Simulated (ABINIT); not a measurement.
# Pt (Fm-3m): phonons and their coupling to the electrons, part 5 of 5

Aim: phonons of metallic Pt (Fm-3m) and how strongly they couple to the electrons.

ABINIT 10.8.3; DFT LDA, scalar-relativistic, plane waves, PseudoDojo norm-conserving pseudopotentials.

So far, electron-phonon coupling constant: step 10 (electron-phonon sums) 0.491. Also logarithmic mean frequency weighted by the coupling (K): step 10 155. The relaxed cell has a = 3.893 Å (conventional setting).

**11. Electron-phonon sums**

The same sum with Gaussians of 0.14 eV shows how far λ hangs on the way of summing.

The input, eph.abi:

```
# electron-phonon driver
optdriver 7
eph_task 1
getwfk_filepath "nscfo_WFK"
getddb_filepath "all_DDB"
getdvdb_filepath "all_DVDB"
ddb_ngqpt 4 4 4
eph_intmeth 1
eph_fsmear 0.005
eph_fsewin 0.15
symdynmat 0
dipdip 0
dipquad 0
quadquad 0
ph_ngqpt 12 12 12
ph_nqshift 1
ph_qshift 0.0 0.0 0.0
ph_intmeth 1
ph_smear 3.0 meV
ph_ndivsm 8
ph_nqpath 3
ph_qpath 
    0.0 0.0 0.0
    0.5 0.0 0.5
    0.625 0.25 0.625
prtphdos 0

# basis, mesh and filling
ecut 38.0
ngkpt 24 24 24
nshiftk 1
shiftk 0.0 0.0 0.0
istwfk *1
occopt 7
tsmear 0.01
nband 15
nstep 100
diemac 1000000.0
prtebands 0
prtgsr 0

# cell and atoms
acell 3*1.0 Angstrom
rprim 
    0.0 1.946538978 1.946538978
    1.946538978 0.0 1.946538978
    1.946538978 1.946538978 0.0
ntypat 1
znucl 78
natom 1
typat 1
xred 
    0.0 0.0 0.0
pp_dirpath "./pseudo"
pseudos "Pt.upf"
```

Run with:

```console
$ OMP_NUM_THREADS=1 mpirun -n 8 abinit eph.abi > eph.log
```

eph.abo, the main output file:

```text
[banners, grids, parts of the stress and lines that vanish by symmetry left out]
- input  file    -> eph.abi
- output file    -> eph.abo
- root for input  files -> ephi
- root for output files -> epho

 Symmetries : space group Fm -3 m (#225); Bravais cF (face-center cubic)
================================================================================
 Values of the parameters that define the memory need of the present run
     intxc =       0    ionmov =       0      iscf =       7    lmnmax =       8
     lnmax =       8     mgfft =      30  mpssoang =       4    mqgrid =    3001
     natom =       1  nloc_mem =       1    nspden =       1   nspinor =       1
    nsppol =       1      nsym =      48    n1xccc =    2501    ntypat =       1
    occopt =       7   xclevel =       1
-    mband =          15        mffmem =           1         mkmem =          52
       mpw =        1139          nfft =       27000          nkpt =         413
================================================================================
================================================================================

--------------------------------------------------------------------------------
------------- Echo of variables that govern the present computation ------------
--------------------------------------------------------------------------------
-
- outvars: echo of selected default values
-   iomode0 =  0 , fftalg0 =312 , wfoptalg0 =  0
-
- outvars: echo of global parameters not present in the input file
-  max_nthreads =    1
-
 -outvars: echo values of preprocessed input variables --------
            acell      1.8897261259E+00  1.8897261259E+00  1.8897261259E+00 Bohr
              amu      1.95080000E+02
        ddb_ngqpt        4    4    4
           dipdip           0
          dipquad           0
             ecut      3.80000000E+01 Hartree
       eph_fsewin      1.50000000E-01 Hartree
       eph_fsmear      5.00000000E-03 Hartree
      eph_intmeth           1
-          fftalg         312
           istwfk        1    0    0    0    0    0    0    0    0    0
                         0    0    1    0    0    0    0    0    0    0
                         0    0    0    0    0    0    0    0    0    0
                         0    0    0    0    0    0    0    0    0    0
                         0    0    0    0    0    0    0    0    0    0
                       outvar_i_n : Printing only first  50 k-points.
              ixc       -1012
              kpt      0.00000000E+00  0.00000000E+00  0.00000000E+00
                       4.16666667E-02  0.00000000E+00  0.00000000E+00
                       8.33333333E-02  0.00000000E+00  0.00000000E+00
                       1.25000000E-01  0.00000000E+00  0.00000000E+00
                       [...]
                       outvar_i_n : Printing only first  50 k-points.
         kptrlatt       24    0    0      0   24    0      0    0   24
          kptrlen      1.24849904E+02
P           mkmem          52
            natom           1
            nband          15
            ngfft          30      30      30
             nkpt         413
            nstep         100
             nsym          48
           ntypat           1
              occ      2.000000  2.000000  2.000000  2.000000  2.000000  2.000000
                       2.000000  2.000000  2.000000  0.000000  0.000000  0.000000
                       0.000000  0.000000  0.000000
                       2.000000  2.000000  2.000000  2.000000  2.000000  2.000000
                       [...]
                       prtocc : prtvol=0, do not print more k-points.
           occopt           7
        optdriver           7
       ph_intmeth        1
        ph_ndivsm           8
         ph_ngqpt       12   12   12
        ph_nqpath           3
         ph_smear      1.10247967E-04 Hartree
        prtebands           0
           prtgsr           0
         prtphdos           0
         quadquad           0
            rprim      0.0000000000E+00  1.9465389780E+00  1.9465389780E+00
                       1.9465389780E+00  0.0000000000E+00  1.9465389780E+00
                       1.9465389780E+00  1.9465389780E+00  0.0000000000E+00
          spgroup         225
        symdynmat        0
           symrel      1  0  0   0  1  0   0  0  1      -1  0  0   0 -1  0   0  0 -1
                       0 -1  1   0 -1  0   1 -1  0       0  1 -1   0  1  0  -1  1  0
                      -1  0  0  -1  0  1  -1  1  0       1  0  0   1  0 -1   1 -1  0
                       0  1 -1   1  0 -1   0  0 -1       0 -1  1  -1  0  1   0  0  1
                       [...]
            typat      1
              wtk        0.00007    0.00058    0.00058    0.00058    0.00058    0.00058
                         0.00058    0.00058    0.00058    0.00058    0.00058    0.00058
                         0.00029    0.00043    0.00174    0.00174    0.00174    0.00174
                         0.00174    0.00174    0.00174    0.00174    0.00174    0.00174
                       [...]
                       outvars : Printing only first  50 k-points.
            znucl       78.00000

================================================================================

 chkinp: Checking input parameters for consistency.

================================================================================
== DATASET  1 ==================================================================
-   mpi_nproc: 8, omp_nthreads: 1 (-1 if OMP is not activated)

--- !DatasetInfo
iteration_state: {dtset: 1, }
dimensions: {natom: 1, nkpt: 413, mband: 15, nsppol: 1, nspinor: 1, nspden: 1, mpw: 1139, }
cutoff_energies: {ecut:  38.0, pawecutdg:  -1.0, }
electrons: {nelect:   1.80000000E+01, charge:   0.00000000E+00, occopt:   7.00000000E+00, tsmear:   1.00000000E-02, }
meta: {optdriver: 7, eph_task: 1, }
...

 mkfilename: getwfk from: nscfo_WFK

 mkfilename: getddb from: all_DDB

 mkfilename: getdvdb from: all_DVDB

- Reading GS states from WFK file: nscfo_WFK
- Reading DDB from file: all_DDB
- Reading DVDB from file: all_DVDB

  ==== Info on the Cryst% object ====
 Real(R)+Recip(G) space primitive vectors, cartesian coordinates (Bohr,Bohr^-1):
 R(1)=  0.0000000  3.6784256  3.6784256  G(1)= -0.1359277  0.1359277  0.1359277
 R(2)=  3.6784256  0.0000000  3.6784256  G(2)=  0.1359277 -0.1359277  0.1359277
 R(3)=  3.6784256  3.6784256  0.0000000  G(3)=  0.1359277  0.1359277 -0.1359277
 Unit cell volume ucvol=  9.9544189E+01 bohr^3
 Angles (23,13,12)=  6.00000000E+01  6.00000000E+01  6.00000000E+01 degrees
 Time-reversal symmetry is present
 Reduced atomic positions [iatom, xred, symbol]:
    1)    0.0000000  0.0000000  0.0000000  Pt

 DDB file with 8 blocks has been read.
- Cannot find dielectric tensor and Born effective charges in DDB file: all_DDB
 Values initialized with zeros.
- Cannot find quadrupole tensor in DDB file: all_DDB
 Values initialized with zeros.
       Homogeneous q point set in the B.Z.
 Grid q points  :       64
  1)   0.00000000E+00  0.00000000E+00  0.00000000E+00
  2)   2.50000000E-01  0.00000000E+00  0.00000000E+00
  3)   5.00000000E-01  0.00000000E+00  0.00000000E+00
  4)  -2.50000000E-01  0.00000000E+00  0.00000000E+00
  5)   0.00000000E+00  2.50000000E-01  0.00000000E+00
  6)   2.50000000E-01  2.50000000E-01  0.00000000E+00
  7)   5.00000000E-01  2.50000000E-01  0.00000000E+00
  8)  -2.50000000E-01  2.50000000E-01  0.00000000E+00
  9)   0.00000000E+00  5.00000000E-01  0.00000000E+00
 10)   2.50000000E-01  5.00000000E-01  0.00000000E+00
 11)   5.00000000E-01  5.00000000E-01  0.00000000E+00
 12)  -2.50000000E-01  5.00000000E-01  0.00000000E+00
 13)   0.00000000E+00 -2.50000000E-01  0.00000000E+00
 14)   2.50000000E-01 -2.50000000E-01  0.00000000E+00
[...]
58)   2.50000000E-01  5.00000000E-01 -2.50000000E-01
 59)   5.00000000E-01  5.00000000E-01 -2.50000000E-01
 60)  -2.50000000E-01  5.00000000E-01 -2.50000000E-01
 61)   0.00000000E+00 -2.50000000E-01 -2.50000000E-01
 62)   2.50000000E-01 -2.50000000E-01 -2.50000000E-01
 63)   5.00000000E-01 -2.50000000E-01 -2.50000000E-01
 64)  -2.50000000E-01 -2.50000000E-01 -2.50000000E-01

 The interatomic forces have been obtained

--- Pseudopotential description ------------------------------------------------
- pspini: atom type   1  psp file is ./pseudo/Pt.upf

   4.77588339E+02                                ecore*ucvol(ha*bohr**3)
--------------------------------------------------------------------------------

 Linear tetrahedron method.
 Mesh step:  10.0 (meV) with npts: 14022
 From emin: -90.4 to emax:  49.8 (eV)
 Number of k-points in the IBZ: 413
 Fermi level:   1.66472063E+01 (eV)
 Total electron DOS at Fermi level in states/eV:   2.06693661E+00
 Total number of electrons at eF:   18.0

- Writing electron DOS to file: epho_EDOS

 ==== Fermi surface info ====
 FS integration done with gaussian method and broadening:  0.1 (meV)
 Total number of k-points in the full mesh: 13824
 For spin: 1
    Number of BZ k-points close to the Fermi surface: 13824 [100.0 %]
    Maximum number of bands crossing the Fermi level: 5
    min band: 6
    Max band: 10

 q-point =    0.000000E+00    0.000000E+00    0.000000E+00
 Mode number    Frequency (Ha)  Linewidth (Ha)  Lambda(q,n)
    1        0.000000E+00    0.000000E+00    0.000000E+00
    2        0.000000E+00    0.000000E+00    0.000000E+00
    3        0.000000E+00    0.000000E+00    0.000000E+00

 q-point =    2.500000E-01    0.000000E+00    0.000000E+00
 Mode number    Frequency (Ha)  Linewidth (Ha)  Lambda(q,n)
    1        2.579806E-04    2.528876E-06    2.150432E-01
    2        2.579806E-04    2.528873E-06    2.150430E-01
    3        6.358434E-04    5.344441E-06    7.481251E-02

 q-point =    5.000000E-01    0.000000E+00    0.000000E+00
 Mode number    Frequency (Ha)  Linewidth (Ha)  Lambda(q,n)
    1        4.346480E-04    3.790807E-06    1.135608E-01
    2        4.346480E-04    3.790809E-06    1.135609E-01
    3        9.222136E-04    4.313658E-06    2.870482E-02

 q-point =    2.500000E-01    2.500000E-01    0.000000E+00
 Mode number    Frequency (Ha)  Linewidth (Ha)  Lambda(q,n)
    1        3.741428E-04    2.947310E-06    1.191580E-01
    2        3.741428E-04    2.947310E-06    1.191580E-01
    3        6.547767E-04    6.861658E-06    9.057637E-02

 q-point =    5.000000E-01    2.500000E-01    0.000000E+00
 Mode number    Frequency (Ha)  Linewidth (Ha)  Lambda(q,n)
    1        5.078260E-04    4.294539E-06    9.424513E-02
    2        5.484674E-04    8.944131E-06    1.682709E-01
[...]
q-point =   -2.500000E-01    2.500000E-01    0.000000E+00
 Mode number    Frequency (Ha)  Linewidth (Ha)  Lambda(q,n)
[...]
3        7.878701E-04    6.521452E-06    5.945760E-02

 q-point =    5.000000E-01    5.000000E-01    0.000000E+00
 Mode number    Frequency (Ha)  Linewidth (Ha)  Lambda(q,n)
    1        6.011720E-04    7.558221E-06    1.183571E-01
    2        6.011720E-04    7.558221E-06    1.183571E-01
    3        8.959716E-04    7.176906E-06    5.059658E-02

 q-point =   -2.500000E-01    5.000000E-01    2.500000E-01
 Mode number    Frequency (Ha)  Linewidth (Ha)  Lambda(q,n)
    1        5.254269E-04    9.693858E-06    1.987213E-01
    2        7.268218E-04    5.652507E-06    6.055605E-02
    3        7.268218E-04    5.652525E-06    6.055625E-02

 lambda=   0.3572

== END DATASET(S) ==============================================================
================================================================================

 -outvars: echo values of variables after computation
            acell      1.8897261259E+00  1.8897261259E+00  1.8897261259E+00 Bohr
           etotal      0.0000000000E+00
            fcart      0.0000000000E+00  0.0000000000E+00  0.0000000000E+00
           strten      0.0000000000E+00  0.0000000000E+00  0.0000000000E+00
================================================================================
```

It took 2 min on 8 MPI ranks of Arm Neoverse V2, shared host; 16 min of CPU time.

This step gave:

* electron-phonon coupling constant: 0.3572
* logarithmic mean frequency weighted by the coupling: 146.7 K

Couplings of single modes at the solved wavevectors; frequencies and widths converted from Hartree. Mode couplings:

| q (fractions) | mode | frequency (cm⁻¹) | lambda | linewidth (GHz) |
| --- | --- | --- | --- | --- |
| 0.25 0 0 | 1 | 56.6 | 0.215 | 16.64 |
| 0.25 0 0 | 2 | 56.6 | 0.215 | 16.64 |
| 0.25 0 0 | 3 | 139.6 | 0.0748 | 35.16 |
| 0.5 0 0 | 1 | 95.4 | 0.1136 | 24.94 |
| 0.5 0 0 | 2 | 95.4 | 0.1136 | 24.94 |
| 0.5 0 0 | 3 | 202.4 | 0.0287 | 28.38 |
| 0.25 0.25 0 | 1 | 82.1 | 0.1192 | 19.39 |
| 0.25 0.25 0 | 2 | 82.1 | 0.1192 | 19.39 |
| 0.25 0.25 0 | 3 | 143.7 | 0.0906 | 45.15 |
| 0.5 0.25 0 | 1 | 111.5 | 0.0942 | 28.26 |
| 0.5 0.25 0 | 2 | 120.4 | 0.1683 | 58.85 |
| 0.5 0.25 0 | 3 | 183.9 | 0.0357 | 29.12 |
| -0.25 0.25 0 | 1 | 80 | 0.2889 | 44.61 |
| -0.25 0.25 0 | 2 | 119.2 | 0.1421 | 48.69 |
| -0.25 0.25 0 | 3 | 172.9 | 0.0595 | 42.91 |
| 0.5 0.5 0 | 1 | 131.9 | 0.1184 | 49.73 |
| 0.5 0.5 0 | 2 | 131.9 | 0.1184 | 49.73 |
| 0.5 0.5 0 | 3 | 196.6 | 0.0506 | 47.22 |
| -0.25 0.5 0.25 | 1 | 115.3 | 0.1987 | 63.78 |
| -0.25 0.5 0.25 | 2 | 159.5 | 0.0606 | 37.19 |
| -0.25 0.5 0.25 | 3 | 159.5 | 0.0606 | 37.19 |

ω_log is not in the output file: it is worked out here from the mode couplings with the weights of the stars. The run also writes an interpolated α²F; it is smeared by 3 meV, which distorts soft spectra, and is not used here.

λ sums to 0.36 on the q mesh, where the acoustic modes at Γ count as zero, against 0.49 by tetrahedra; the strongest single coupling, 0.29, is that of mode 1 at q = (-0.25 0.25 0).

**12. Electron-phonon sums**

The same sum with Gaussians of 0.27 eV shows how far λ hangs on the way of summing.

Edit eph.abi of step 11 so:

```diff
@@ -8,3 +8,3 @@
 eph_intmeth 1
-eph_fsmear 0.005
+eph_fsmear 0.01
 eph_fsewin 0.15
```

eph.abo, the main output file:

```text
[banners, grids, parts of the stress and lines that vanish by symmetry left out]
- input  file    -> eph.abi
- output file    -> eph.abo
- root for input  files -> ephi
[...]
Symmetries : space group Fm -3 m (#225); Bravais cF (face-center cubic)
[...]
mpw =        1139          nfft =       27000          nkpt =         413
[...]
== DATASET  1 ==================================================================
[...]
cutoff_energies: {ecut:  38.0, pawecutdg:  -1.0, }
[...]
Total number of k-points in the full mesh: 13824
[...]
lambda=   0.2735
[...]
fcart      0.0000000000E+00  0.0000000000E+00  0.0000000000E+00
           strten      0.0000000000E+00  0.0000000000E+00  0.0000000000E+00
================================================================================

[key lines of the parts left out:]
Fermi level:   1.66472063E+01 (eV)
```

The job ended after 2 min (8 MPI ranks).

This step gave:

```yaml
electron_phonon_coupling_constant: 0.2735
logarithmic_mean_frequency_weighted_by_the_coupling: 147.2 K
```

Couplings of single modes at the solved wavevectors; frequencies and widths converted from Hartree. Mode couplings:

| q (fractions) | mode | frequency (cm⁻¹) | lambda | linewidth (GHz) |
| --- | --- | --- | --- | --- |
| 0.25 0 0 | 1 | 56.6 | 0.1648 | 12.75 |
| 0.25 0 0 | 2 | 56.6 | 0.1648 | 12.75 |
| 0.25 0 0 | 3 | 139.6 | 0.0535 | 25.15 |
| 0.5 0 0 | 1 | 95.4 | 0.0729 | 16.01 |
| 0.5 0 0 | 2 | 95.4 | 0.0729 | 16.01 |
| 0.5 0 0 | 3 | 202.4 | 0.0186 | 18.41 |
| 0.25 0.25 0 | 1 | 82.1 | 0.1005 | 16.36 |
| 0.25 0.25 0 | 2 | 82.1 | 0.1005 | 16.36 |
| 0.25 0.25 0 | 3 | 143.7 | 0.068 | 33.9 |
| 0.5 0.25 0 | 1 | 111.5 | 0.0785 | 23.53 |
| 0.5 0.25 0 | 2 | 120.4 | 0.1362 | 47.64 |
| 0.5 0.25 0 | 3 | 183.9 | 0.0293 | 23.96 |
| -0.25 0.25 0 | 1 | 80 | 0.2016 | 31.13 |
| -0.25 0.25 0 | 2 | 119.2 | 0.0963 | 33 |
| -0.25 0.25 0 | 3 | 172.9 | 0.0396 | 28.6 |
| 0.5 0.5 0 | 1 | 131.9 | 0.0821 | 34.51 |
| 0.5 0.5 0 | 2 | 131.9 | 0.0821 | 34.51 |
| 0.5 0.5 0 | 3 | 196.6 | 0.0354 | 33.08 |
| -0.25 0.5 0.25 | 1 | 115.3 | 0.166 | 53.28 |
| -0.25 0.5 0.25 | 2 | 159.5 | 0.0552 | 33.91 |
| -0.25 0.5 0.25 | 3 | 159.5 | 0.0552 | 33.91 |

ω_log is not in the output file: it is worked out here from the mode couplings with the weights of the stars. The run also writes an interpolated α²F; it is smeared by 3 meV, which distorts soft spectra, and is not used here.

λ sums to 0.27 on the q mesh, where the acoustic modes at Γ count as zero, against 0.49 by tetrahedra; the strongest single coupling, 0.20, is that of mode 1 at q = (-0.25 0.25 0).

**13. The ways of summing compared**

On a dense enough mesh, tetrahedra and narrow Gaussians give the same coupling.

λ by way of summing:

| Fermi-surface sums | lambda (q mesh) | ω_log (K) | CPU time (s) |
| --- | --- | --- | --- |
| tetrahedra | 0.4907 | 155.3 | 583.9 |
| Gaussian 0.005 Ha | 0.3572 | 146.7 | 961.2 |
| Gaussian 0.01 Ha | 0.2735 | 147.2 | 958.1 |

An estimate of Tc was made after this but is left out: it hangs exponentially on λ, which these sums or this cell don't settle.

On the q mesh λ spans 0.27 to 0.49, so the value hangs on the way of summing and is not settled.

**14. Outcome**

- space group after relaxation: Fm-3m
- volume per atom: 14.8 Å³
- q mesh: 4×4×4
- lowest mode on the q mesh (acoustic ones at the zone centre apart): 56.4 cm⁻¹
- zero-point energy per atom: 23.2 meV
- heat capacity at 300 K: 24.1 J/(mol atoms K)
- vibrational entropy at 300 K: 39.9 J/(mol atoms K)
- electron-phonon coupling constant: 0.491
- logarithmic mean frequency weighted by the coupling: 155.3 K
- density of states at the Fermi level: 2.07 states/eV/cell
- imaginary modes on the q mesh: none

In words: These meshes don't fix the electron-phonon coupling of Pt (Fm-3m): λ on the q mesh runs from 0.27 to 0.49 with the way of summing, weak coupling throughout. Pt (Fm-3m) is dynamically stable on the 4×4×4 mesh; its spectrum reaches 202 cm⁻¹. The base run prints -0.80 GPa, mostly the error of a finite basis; the relaxation, with a smoothed and higher cutoff, had brought the cell to rest. These are harmonic frequencies at zero temperature: anharmonic shifts and linewidths and thermal expansion are left out. Spin-orbit coupling is left out, which can matter for the heavy elements here. In a metal the frequencies hang on the k mesh and the smearing, most of all near Kohn anomalies.

[Host names and launcher messages were left out of these logs when they were recorded.]

[Logs are printed without paths, hosts, clocks, repeated set-up lines and the standing remarks that a program may print on its own settings, such as how far it seeks lower states.]

[Hosts, paths, dates, database ids (printed as entryN), source tags and the programs' standing remarks are cut or masked in the printed files.]
